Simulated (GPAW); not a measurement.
## TaS2 (R-3m): the S K absorption edge

Aim: the near-edge shape at the S K edge of TaS2 (R-3m), and what the core hole does to it.

Method: X-ray absorption from dipole matrix elements to empty bands, plane-wave PAW LDA, without spin-orbit coupling, in GPAW 26.7.0.

Most raw output is cut from this account.

The database entry behind the starting cell has ideal inner coordinates that were not refined, so it need not match the best structure at ambient conditions.

**1. The starting structure**

It takes space group R-3m (No. 166, trigonal). The conventional cell has a = 3.320 Å, b = 3.320 Å, c = 18.290 Å, α = 90.00°, β = 90.00°, γ = 120.00°. Nearest to Ta lie 6 S at 2.45 Å. S has 3 Ta at 2.45 Å nearest. Farther neighbours and most contacts between anions are not listed.

As a file:

```cif
data_structure
_symmetry_space_group_name_H-M 'R-3m:H'
_symmetry_Int_Tables_number 166
_cell_length_a 3.3200
_cell_length_b 3.3200
_cell_length_c 18.2900
_cell_angle_alpha 90.000
_cell_angle_beta 90.000
_cell_angle_gamma 120.000
_cell_volume 174.59
loop_
_atom_site_label
_atom_site_type_symbol
_atom_site_symmetry_multiplicity
_atom_site_Wyckoff_symbol
_atom_site_fract_x
_atom_site_fract_y
_atom_site_fract_z
_atom_site_occupancy
Ta1 Ta 3 a 0.00000 0.00000 0.00000 1
S1 S 6 c 0.00000 0.00000 0.75000 1
```

**2. Ground state of the crystal**

A plain self-consistent run shows whether there is a gap, which decides the set-up of the core-hole run.

Contents of scf.py:

```python
import numpy as np
from ase import Atoms
from ase.parallel import parprint, paropen
from gpaw import GPAW, PW, FermiDirac, Mixer, MixerDif, setup_paths
from gpaw.test import gen
setup_paths.insert(0, '.')
gen('S', name='nch1s', xcname='LDA', corehole=(1, 0, 0), write_xml=True)
from gpaw.mpi import world
world.barrier()

atoms = Atoms('TaS2',
    cell=[[1.66, 0.95840145, 6.09666667],
     [-1.66, 0.95840145, 6.09666667],
     [0, -1.91680289, 6.09666667]],
    scaled_positions=[[0, 0, 0],
     [0.75, 0.75, 0.75],
     [0.25, 0.25, 0.25]],
    pbc=True)
atoms.calc = calc = GPAW(legacy_gpaw=True, mode=PW(430), xc='LDA', setups={1: 'nch1s'},
    kpts={'size': (9, 9, 9), 'gamma': True}, occupations=FermiDirac(0.05),
    charge=0, mixer=Mixer(0.1, 5, 50), maxiter=150,
    convergence={'density': 0.0001}, txt='scf.txt')
energy = atoms.get_potential_energy() + calc.get_reference_energy()
ef = calc.get_fermi_level()
out = dict(energy=energy, fermi=ef, forces=atoms.get_forces().tolist())
parprint(f'all-electron energy {energy:.4f} eV, Fermi level {ef:.4f} eV')
ev = np.array([[calc.get_eigenvalues(k, s) for k in range(len(calc.get_ibz_k_points()))] for s in range(calc.get_number_of_spins())])
out['homo'], out['lumo'], out['counts'] = ev[ev < ef].max(), ev[ev > ef].min(), sorted(set((ev < ef).sum((0, 2)).tolist()))
out['filled'] = (ev[:, 0] < ef).sum(1).tolist()
import json
with paropen('out.json', 'w') as f:
    json.dump(out, f)
```

On the command line:

```
OMP_NUM_THREADS=1 mpirun -n 4 gpaw python scf.py
```

The job ended after 39 s (4 MPI ranks of Arm Neoverse V2, shared host; peak memory 0.24 GiB; 2.6 min of CPU time).

The mesh shows no gap, so the system is treated as a metal and the core electron is put at the Fermi level (neutral cell).

**3. Spectrum without a core hole, S atom 2**

Without a hole the spectrum is the empty density of states of the right symmetry on the absorber, weighted by matrix elements. It needs only the small cell and serves as the baseline. The data set with a hole of occupation 0 only carries the core orbital.

The absorber has 3 Ta at 2.45 Å (pyramidal, site symmetry 3m).

Contents of xas.py:

```python
import numpy as np
from ase import Atoms
from ase.parallel import parprint, paropen
from gpaw import GPAW, PW, FermiDirac, Mixer, MixerDif, setup_paths
from gpaw.test import gen
setup_paths.insert(0, '.')
gen('S', name='nch1s', xcname='LDA', corehole=(1, 0, 0), write_xml=True)
from gpaw.mpi import world
world.barrier()

atoms = Atoms('TaS2',
    cell=[[1.66, 0.95840145, 6.09666667],
     [-1.66, 0.95840145, 6.09666667],
     [0, -1.91680289, 6.09666667]],
    scaled_positions=[[0, 0, 0],
     [0.75, 0.75, 0.75],
     [0.25, 0.25, 0.25]],
    pbc=True)
atoms.calc = calc = GPAW(legacy_gpaw=True, mode=PW(430), xc='LDA', setups={1: 'nch1s'},
    kpts={'size': (12, 12, 12), 'gamma': True}, occupations=FermiDirac(0.1),
    charge=0, mixer=Mixer(0.1, 5, 50), maxiter=150,
    convergence={'density': 0.0001}, txt='scf.txt')
energy = atoms.get_potential_energy() + calc.get_reference_energy()
ef = calc.get_fermi_level()
out = dict(energy=energy, fermi=ef, forces=atoms.get_forces().tolist())
parprint(f'all-electron energy {energy:.4f} eV, Fermi level {ef:.4f} eV')
ev = np.array([[calc.get_eigenvalues(k, s) for k in range(len(calc.get_ibz_k_points()))] for s in range(calc.get_number_of_spins())])
out['homo'], out['lumo'], out['counts'] = ev[ev < ef].max(), ev[ev > ef].min(), sorted(set((ev < ef).sum((0, 2)).tolist()))
out['filled'] = (ev[:, 0] < ef).sum(1).tolist()

from ase.units import Ha
from gpaw.xas import dipole_matrix_elements
nb = int(calc.get_number_of_electrons() / 2) + 43
top = nb
nscf = calc.fixed_density(kpts={'size': (11, 11, 11), 'gamma': True},
    convergence={'eigenstates': 1.0}, txt='nscf.txt')
nscf.diagonalize_full_hamiltonian(nbands=nb)
cell = atoms.cell.array
ops = [cell.T @ U.T @ np.linalg.inv(cell.T) for U in nscf.wfs.kd.symmetry.op_scc]
E = np.arange(-25, 34, 0.1)
fwhm = np.interp(E, [4, 25], [0.9, 3.5])
Y, X, zero, highest = 0, 0, 1e9, 1e9
for spin in range(nscf.get_number_of_spins()):
    wfs = nscf.wfs
    A = dipole_matrix_elements(wfs.setups[1])
    eps = np.zeros((wfs.kd.nibzkpts, nb))
    d = np.zeros((3, A.shape[1], wfs.kd.nibzkpts, nb), complex)
    for kpt in wfs.kpt_u:
        if kpt.s == spin and 1 in kpt.P_ani:
            eps[kpt.k] = kpt.eps_n * Ha
            d[:, :, kpt.k] = (kpt.weight * wfs.nspins / 2) ** 0.5 * np.inner(A, kpt.P_ani[1])
    world.sum(eps)
    world.sum(d)
    T = np.einsum('amkn,bmkn->abkn', d, d.conj()).real
    T = sum(np.einsum('ai,ijkn,bj->abkn', R, T, R) for R in ops) / len(ops)
    empty = eps > ef
    zero, highest = min(zero, eps[empty].min()), min(highest, eps[:, top - 1].min())
    lines = [(eps, T, empty)] if spin == 0 else lines + [(eps, T, empty)]
for eps, T, empty in lines:
    f = np.einsum('aakn->akn', T).reshape(3, -1)
    x = eps.ravel() - zero
    w = np.interp(x, E, fwhm) / 2.35482
    g = np.exp(-0.5 * ((E[:, None] - x) / w) ** 2) / (w * (2 * np.pi) ** 0.5)
    Y = Y + (f * empty.ravel()) @ g.T
    X = X + (f * ~empty.ravel()) @ g.T
out.update(E=E.round(2).tolist(), xas=Y.tolist(), xes=X.tolist(), zero=zero, valid=highest - zero, nk=len(eps), nb=nb)
for i in range(0, len(E), 10):
    parprint(f'{E[i]:7.2f}', *(f'{v:10.3e}' for v in Y[:, i]))
import json
with paropen('out.json', 'w') as f:
    json.dump(out, f)
```

On the command line:

```
OMP_NUM_THREADS=1 mpirun -n 4 gpaw python xas.py
```

The job ended after 7.9 min (4 MPI ranks; peak memory 0.58 GiB).

The S K spectrum, S atom 2, no core hole (energy from the lowest empty level; intensity scaled to a mean of 1 over the first 20 eV; polarised curves are means over the symmetry-equivalent atoms):

```
E (eV)  isotropic  ε ⊥ c  ε ∥ c
  -2.0       0.00   0.00   0.00
  -1.0       0.00   0.00   0.01
   0.0       0.50   0.42   0.66
   1.0       1.22   1.33   1.00
   2.0       0.94   0.91   1.00
   3.0       0.59   0.70   0.39
   4.0       1.62   2.17   0.53
   5.0       0.90   0.87   0.97
   6.0       0.79   0.58   1.20
   7.0       1.20   0.96   1.70
   8.0       0.97   0.85   1.21
   9.0       1.15   1.02   1.40
  10.0       1.31   1.24   1.45
  11.0       1.36   1.42   1.23
  12.0       1.29   1.40   1.07
  13.0       1.01   1.06   0.91
  14.0       0.78   0.82   0.71
  15.0       0.71   0.72   0.68
  16.0       0.80   0.79   0.82
  17.0       0.90   0.91   0.88
  18.0       0.86   0.91   0.77
  19.0       0.83   0.87   0.77
  20.0       0.86   0.85   0.88
  21.0       0.90   0.87   0.95
  22.0       0.91   0.89   0.95
  23.0       0.89   0.90   0.85
  24.0       0.81   0.87   0.69
  25.0       0.71   0.79   0.57
  26.0       0.65   0.70   0.54
  27.0       0.63   0.67   0.56
  28.0       0.65   0.68   0.60
  29.0       0.69   0.71   0.65
  30.0       0.73   0.74   0.70
  31.0       0.77   0.76   0.79
  32.0       0.83   0.78   0.93
```

Main maxima below 24 eV (height): 1.2 eV (1.25), 4.1 eV (1.63), 7.0 eV (1.20), 11.2 eV (1.36), 17.2 eV (0.90) and 21.9 eV (0.91). A K edge sees empty p states; the first features are S p mixed into the empty d states of the Ta neighbours, and the broad ones above probably into the cations' higher empty bands.

The same matrix elements for filled bands give the S K emission of S atom 2 (ground-state approximation; energy from the lowest empty level, largest value 1):

```
E (eV)  emission
-24.00      0.00
-23.25      0.00
-22.50      0.00
-21.75      0.00
-21.00      0.00
-20.25      0.00
-19.50      0.00
-18.75      0.00
-18.00      0.00
-17.25      0.00
-16.50      0.00
-15.75      0.00
-15.00      0.00
-14.25      0.00
-13.50      0.01
-12.75      0.02
-12.00      0.00
-11.25      0.00
-10.50      0.00
 -9.75      0.00
 -9.00      0.00
 -8.25      0.00
 -7.50      0.01
 -6.75      0.14
 -6.00      0.37
 -5.25      0.63
 -4.50      0.71
 -3.75      1.00
 -3.00      0.82
 -2.25      0.82
 -1.50      0.41
 -0.75      0.17
  0.00      0.09
  0.75      0.00
  1.50      0.00
  2.25      0.00
  3.00      0.00
```

Emission maxima: -3.8 eV (1.00) and -2.6 eV (0.89).

**4. Reference energy of the supercell**

The photon energy needs a difference of total energies, so the cell and mesh of the coming hole run are first run without a hole.

Changes to scf.py since step 2:

```diff
@@ -10,12 +10,21 @@
 
-atoms = Atoms('TaS2',
-    cell=[[1.66, 0.95840145, 6.09666667],
-     [-1.66, 0.95840145, 6.09666667],
-     [0, -1.91680289, 6.09666667]],
+atoms = Atoms('Ta4S8',
+    cell=[[6.64, 0, 0],
+     [3.32, -5.75040868, 0],
+     [3.32, 1.91680289, -6.09666667]],
     scaled_positions=[[0, 0, 0],
-     [0.75, 0.75, 0.75],
-     [0.25, 0.25, 0.25]],
+     [0, 0.5, 0],
+     [0.5, 0, 0],
+     [0.5, 0.5, 0],
+     [0.5, 0.25, 0.75],
+     [0.5, 0.75, 0.75],
+     [0, 0.25, 0.75],
+     [0, 0.75, 0.75],
+     [0.5, 0.75, 0.25],
+     [0.5, 0.25, 0.25],
+     [0, 0.75, 0.25],
+     [0, 0.25, 0.25]],
     pbc=True)
-atoms.calc = calc = GPAW(legacy_gpaw=True, mode=PW(430), xc='LDA', setups={1: 'nch1s'},
-    kpts={'size': (9, 9, 9), 'gamma': True}, occupations=FermiDirac(0.05),
+atoms.calc = calc = GPAW(legacy_gpaw=True, mode=PW(430), xc='LDA', setups={4: 'nch1s'},
+    kpts={'size': (5, 5, 5), 'gamma': True}, occupations=FermiDirac(0.1),
     charge=0, mixer=Mixer(0.1, 5, 50), maxiter=150,
```

On the command line:

```
OMP_NUM_THREADS=1 mpirun -n 4 gpaw python scf.py
```

The job ended after 92 s (4 MPI ranks; peak memory 0.33 GiB).

Reference energy: -1782380.230 eV with the cores included.

**5. Spectrum with XCH, S atom 2**

The holes are 6.6 Å apart. In GPAW the data set carries the hole's charge, so charge=0 means a charged cell and charge=-1 a neutral one. The excited electron is kept in the cell, where it fills the lowest empty states and screens the hole. After the field has converged, empty bands are computed with the density fixed and the dipole matrix elements are summed.

Changes to xas.py since step 3:

```diff
@@ -6,3 +6,3 @@
 setup_paths.insert(0, '.')
-gen('S', name='nch1s', xcname='LDA', corehole=(1, 0, 0), write_xml=True)
+gen('S', name='fch1s', xcname='LDA', corehole=(1, 0, 1), write_xml=True)
 from gpaw.mpi import world
@@ -10,13 +10,22 @@
 
-atoms = Atoms('TaS2',
-    cell=[[1.66, 0.95840145, 6.09666667],
-     [-1.66, 0.95840145, 6.09666667],
-     [0, -1.91680289, 6.09666667]],
+atoms = Atoms('Ta4S8',
+    cell=[[6.64, 0, 0],
+     [3.32, -5.75040868, 0],
+     [3.32, 1.91680289, -6.09666667]],
     scaled_positions=[[0, 0, 0],
-     [0.75, 0.75, 0.75],
-     [0.25, 0.25, 0.25]],
+     [0, 0.5, 0],
+     [0.5, 0, 0],
+     [0.5, 0.5, 0],
+     [0.5, 0.25, 0.75],
+     [0.5, 0.75, 0.75],
+     [0, 0.25, 0.75],
+     [0, 0.75, 0.75],
+     [0.5, 0.75, 0.25],
+     [0.5, 0.25, 0.25],
+     [0, 0.75, 0.25],
+     [0, 0.25, 0.25]],
     pbc=True)
-atoms.calc = calc = GPAW(legacy_gpaw=True, mode=PW(430), xc='LDA', setups={1: 'nch1s'},
-    kpts={'size': (12, 12, 12), 'gamma': True}, occupations=FermiDirac(0.1),
-    charge=0, mixer=Mixer(0.1, 5, 50), maxiter=150,
+atoms.calc = calc = GPAW(legacy_gpaw=True, mode=PW(430), xc='LDA', setups={4: 'fch1s'},
+    kpts={'size': (5, 5, 5), 'gamma': True}, occupations=FermiDirac(0.1),
+    charge=-1, mixer=Mixer(0.1, 5, 50), maxiter=150,
     convergence={'density': 0.0001}, txt='scf.txt')
@@ -32,10 +41,9 @@
 from gpaw.xas import dipole_matrix_elements
-nb = int(calc.get_number_of_electrons() / 2) + 43
-top = nb
-nscf = calc.fixed_density(kpts={'size': (11, 11, 11), 'gamma': True},
-    convergence={'eigenstates': 1.0}, txt='nscf.txt')
-nscf.diagonalize_full_hamiltonian(nbands=nb)
+nb = int(calc.get_number_of_electrons() / 2) + 161
+top, nb = nb, nb + 8 + nb // 12
+nscf = calc.fixed_density(kpts={'size': (6, 6, 6), 'gamma': True}, nbands=nb,
+    convergence={'bands': top, 'eigenstates': 1e-5}, maxiter=60, txt='nscf.txt')
 cell = atoms.cell.array
 ops = [cell.T @ U.T @ np.linalg.inv(cell.T) for U in nscf.wfs.kd.symmetry.op_scc]
-E = np.arange(-25, 34, 0.1)
+E = np.arange(-6, 34, 0.1)
 fwhm = np.interp(E, [4, 25], [0.9, 3.5])
@@ -44,3 +52,3 @@
     wfs = nscf.wfs
-    A = dipole_matrix_elements(wfs.setups[1])
+    A = dipole_matrix_elements(wfs.setups[4])
     eps = np.zeros((wfs.kd.nibzkpts, nb))
@@ -48,5 +56,5 @@
     for kpt in wfs.kpt_u:
-        if kpt.s == spin and 1 in kpt.P_ani:
+        if kpt.s == spin and 4 in kpt.P_ani:
             eps[kpt.k] = kpt.eps_n * Ha
-            d[:, :, kpt.k] = (kpt.weight * wfs.nspins / 2) ** 0.5 * np.inner(A, kpt.P_ani[1])
+            d[:, :, kpt.k] = (kpt.weight * wfs.nspins / 2) ** 0.5 * np.inner(A, kpt.P_ani[4])
     world.sum(eps)
```

On the command line:

```
OMP_NUM_THREADS=1 mpirun -n 4 gpaw python xas.py
```

Wall time 11 min (4 MPI ranks); peak memory 0.84 GiB; 44 min of CPU time.

The S K spectrum, S atom 2, excited-electron core hole (neutral cell) (energy from the lowest empty level; intensity scaled to a mean of 1 over the first 20 eV; polarised curves are means over the symmetry-equivalent atoms):

```
E (eV)  isotropic  ε ⊥ c  ε ∥ c
  -2.0       0.00   0.00   0.00
  -1.0       0.00   0.00   0.01
   0.0       0.48   0.49   0.46
   1.0       1.11   1.16   1.01
   2.0       0.71   0.69   0.74
   3.0       1.14   1.44   0.54
   4.0       1.27   1.40   1.02
   5.0       0.99   0.63   1.70
   6.0       1.11   0.90   1.52
   7.0       1.02   0.97   1.12
   8.0       1.03   0.95   1.19
   9.0       1.28   1.18   1.47
  10.0       1.33   1.37   1.26
  11.0       1.34   1.50   1.03
  12.0       1.09   1.20   0.88
  13.0       0.77   0.82   0.68
  14.0       0.67   0.70   0.61
  15.0       0.73   0.73   0.75
  16.0       0.87   0.86   0.90
  17.0       0.90   0.93   0.85
  18.0       0.86   0.89   0.80
  19.0       0.86   0.86   0.88
  20.0       0.90   0.87   0.97
  21.0       0.94   0.91   1.00
  22.0       0.95   0.96   0.93
  23.0       0.89   0.95   0.77
  24.0       0.78   0.86   0.62
  25.0       0.70   0.77   0.56
  26.0       0.68   0.72   0.60
  27.0       0.71   0.72   0.68
  28.0       0.76   0.76   0.76
  29.0       0.82   0.80   0.86
  30.0       0.89   0.84   0.99
  31.0       0.97   0.87   1.16
  32.0       1.05   0.90   1.35
```

Main maxima below 24 eV (height): 0.9 eV (1.13), 3.5 eV (1.68), 6.4 eV (1.22), 10.7 eV (1.35), 16.7 eV (0.91) and 21.7 eV (0.95). 

The total-energy difference is 2473.52 eV. One term is added: -16.82 eV, since the hole is spin-paired here and a spin-polarised one costs that much less in the free atom (computed apart). The photon energy is then 2456.70 eV. The functional leaves an error in such absolute values: in the free atom LDA prices this hole 9.1 eV below PBE (computed apart), and PBE is itself good to a few eV.

**6. Reference energy of the cell**

The cell and mesh change for the next run, so it gets a reference energy of its own.

Changes to scf.py since step 4:

```diff
@@ -10,21 +10,12 @@
 
-atoms = Atoms('Ta4S8',
-    cell=[[6.64, 0, 0],
-     [3.32, -5.75040868, 0],
-     [3.32, 1.91680289, -6.09666667]],
+atoms = Atoms('TaS2',
+    cell=[[3.32, 0, 0],
+     [-1.66, -2.87520434, 0],
+     [0, 1.91680289, -6.09666667]],
     scaled_positions=[[0, 0, 0],
-     [0, 0.5, 0],
-     [0.5, 0, 0],
-     [0.5, 0.5, 0],
-     [0.5, 0.25, 0.75],
-     [0.5, 0.75, 0.75],
-     [0, 0.25, 0.75],
-     [0, 0.75, 0.75],
-     [0.5, 0.75, 0.25],
-     [0.5, 0.25, 0.25],
-     [0, 0.75, 0.25],
-     [0, 0.25, 0.25]],
+     [0.25, 0.5, 0.75],
+     [0.75, 0.5, 0.25]],
     pbc=True)
-atoms.calc = calc = GPAW(legacy_gpaw=True, mode=PW(430), xc='LDA', setups={4: 'nch1s'},
-    kpts={'size': (5, 5, 5), 'gamma': True}, occupations=FermiDirac(0.1),
+atoms.calc = calc = GPAW(legacy_gpaw=True, mode=PW(430), xc='LDA', setups={1: 'nch1s'},
+    kpts={'size': (9, 9, 9), 'gamma': True}, occupations=FermiDirac(0.1),
     charge=0, mixer=Mixer(0.1, 5, 50), maxiter=150,
```

On the command line:

```
OMP_NUM_THREADS=1 mpirun -n 4 gpaw python scf.py
```

Wall time 18 s (4 MPI ranks); peak memory 0.2 GiB.

**7. Spectrum with XCH, S atom 2**

A smaller cell brings the holes closer; here they are 3.3 Å apart.

Changed against the first core-hole run: supercell atoms from 12 to 3; the field's mesh follows (5×5×5 to 9×9×9).

Changes to xas.py since step 5:

```diff
@@ -10,21 +10,12 @@
 
-atoms = Atoms('Ta4S8',
-    cell=[[6.64, 0, 0],
-     [3.32, -5.75040868, 0],
-     [3.32, 1.91680289, -6.09666667]],
+atoms = Atoms('TaS2',
+    cell=[[3.32, 0, 0],
+     [-1.66, -2.87520434, 0],
+     [0, 1.91680289, -6.09666667]],
     scaled_positions=[[0, 0, 0],
-     [0, 0.5, 0],
-     [0.5, 0, 0],
-     [0.5, 0.5, 0],
-     [0.5, 0.25, 0.75],
-     [0.5, 0.75, 0.75],
-     [0, 0.25, 0.75],
-     [0, 0.75, 0.75],
-     [0.5, 0.75, 0.25],
-     [0.5, 0.25, 0.25],
-     [0, 0.75, 0.25],
-     [0, 0.25, 0.25]],
+     [0.25, 0.5, 0.75],
+     [0.75, 0.5, 0.25]],
     pbc=True)
-atoms.calc = calc = GPAW(legacy_gpaw=True, mode=PW(430), xc='LDA', setups={4: 'fch1s'},
-    kpts={'size': (5, 5, 5), 'gamma': True}, occupations=FermiDirac(0.1),
+atoms.calc = calc = GPAW(legacy_gpaw=True, mode=PW(430), xc='LDA', setups={1: 'fch1s'},
+    kpts={'size': (9, 9, 9), 'gamma': True}, occupations=FermiDirac(0.1),
     charge=-1, mixer=Mixer(0.1, 5, 50), maxiter=150,
@@ -41,6 +32,7 @@
 from gpaw.xas import dipole_matrix_elements
-nb = int(calc.get_number_of_electrons() / 2) + 161
-top, nb = nb, nb + 8 + nb // 12
-nscf = calc.fixed_density(kpts={'size': (6, 6, 6), 'gamma': True}, nbands=nb,
-    convergence={'bands': top, 'eigenstates': 1e-5}, maxiter=60, txt='nscf.txt')
+nb = int(calc.get_number_of_electrons() / 2) + 43
+top = nb
+nscf = calc.fixed_density(kpts={'size': (11, 11, 11), 'gamma': True},
+    convergence={'eigenstates': 1.0}, txt='nscf.txt')
+nscf.diagonalize_full_hamiltonian(nbands=nb)
 cell = atoms.cell.array
@@ -52,3 +44,3 @@
     wfs = nscf.wfs
-    A = dipole_matrix_elements(wfs.setups[4])
+    A = dipole_matrix_elements(wfs.setups[1])
     eps = np.zeros((wfs.kd.nibzkpts, nb))
@@ -56,5 +48,5 @@
     for kpt in wfs.kpt_u:
-        if kpt.s == spin and 4 in kpt.P_ani:
+        if kpt.s == spin and 1 in kpt.P_ani:
             eps[kpt.k] = kpt.eps_n * Ha
-            d[:, :, kpt.k] = (kpt.weight * wfs.nspins / 2) ** 0.5 * np.inner(A, kpt.P_ani[4])
+            d[:, :, kpt.k] = (kpt.weight * wfs.nspins / 2) ** 0.5 * np.inner(A, kpt.P_ani[1])
     world.sum(eps)
```

On the command line:

```
OMP_NUM_THREADS=1 mpirun -n 4 gpaw python xas.py
```

The job ended after 5.8 min (4 MPI ranks; peak memory 0.48 GiB; 23 min of CPU time).

These settings depart from the first run's and aren't meant as converged.

Against the first run the r.m.s. difference is 20 %. Another feature, at 8.7 eV (1.61), becomes the highest below 16 eV; the one at 3.5 eV (1.68) is now at 3.4 eV (1.23).

```
E (eV)  first run  this run
  -2.0       0.00      0.00
  -0.5       0.09      0.11
   1.0       1.11      0.94
   2.5       0.69      0.74
   4.0       1.27      1.16
   5.5       0.92      1.44
   7.0       1.02      0.95
   8.5       1.19      1.60
  10.0       1.33      1.39
  11.5       1.26      0.90
  13.0       0.77      0.64
  14.5       0.69      0.70
  16.0       0.87      0.89
  17.5       0.88      0.84
  19.0       0.86      0.88
  20.5       0.92      0.95
  22.0       0.95      0.94
  23.5       0.84      0.76
  25.0       0.70      0.65
  26.5       0.69      0.69
  28.0       0.76      0.76
  29.5       0.85      0.83
  31.0       0.97      0.94
```

**8. Supercell without a hole, the energy reference**

The cell, mesh and cutoff change for the next run, so it gets a reference energy of its own.

Changes to scf.py since step 6:

```diff
@@ -10,12 +10,21 @@
 
-atoms = Atoms('TaS2',
-    cell=[[3.32, 0, 0],
-     [-1.66, -2.87520434, 0],
-     [0, 1.91680289, -6.09666667]],
+atoms = Atoms('Ta4S8',
+    cell=[[6.64, 0, 0],
+     [3.32, -5.75040868, 0],
+     [3.32, 1.91680289, -6.09666667]],
     scaled_positions=[[0, 0, 0],
-     [0.25, 0.5, 0.75],
-     [0.75, 0.5, 0.25]],
+     [0, 0.5, 0],
+     [0.5, 0, 0],
+     [0.5, 0.5, 0],
+     [0.5, 0.25, 0.75],
+     [0.5, 0.75, 0.75],
+     [0, 0.25, 0.75],
+     [0, 0.75, 0.75],
+     [0.5, 0.75, 0.25],
+     [0.5, 0.25, 0.25],
+     [0, 0.75, 0.25],
+     [0, 0.25, 0.25]],
     pbc=True)
-atoms.calc = calc = GPAW(legacy_gpaw=True, mode=PW(430), xc='LDA', setups={1: 'nch1s'},
-    kpts={'size': (9, 9, 9), 'gamma': True}, occupations=FermiDirac(0.1),
+atoms.calc = calc = GPAW(legacy_gpaw=True, mode=PW(600), xc='LDA', setups={4: 'nch1s'},
+    kpts={'size': (5, 5, 5), 'gamma': True}, occupations=FermiDirac(0.1),
     charge=0, mixer=Mixer(0.1, 5, 50), maxiter=150,
```

On the command line:

```
OMP_NUM_THREADS=1 mpirun -n 4 gpaw python scf.py
```

It took 2.6 min on 4 MPI ranks; peak memory 0.44 GiB.

Reference energy: -1782380.326 eV with the cores included.

(Continued in part 2 of 2.)

[Logs are printed without paths, hosts, clocks, repeated set-up lines and the standing remarks that a program may print on its own settings, such as how far it seeks lower states.]

[Hosts, paths, dates, database ids (printed as entryN), source tags and the programs' standing remarks are cut or masked in the printed files.]

[Lists of maxima count a maximum above −3 eV only where it reaches 4 % of the highest in the window and stands out from its surroundings by 2 % of it (1.5 % where it reaches 55 %); shoulders and weaker maxima are passed over, and of the rest the first, up to two pre-edge ones and the few strongest are named.]
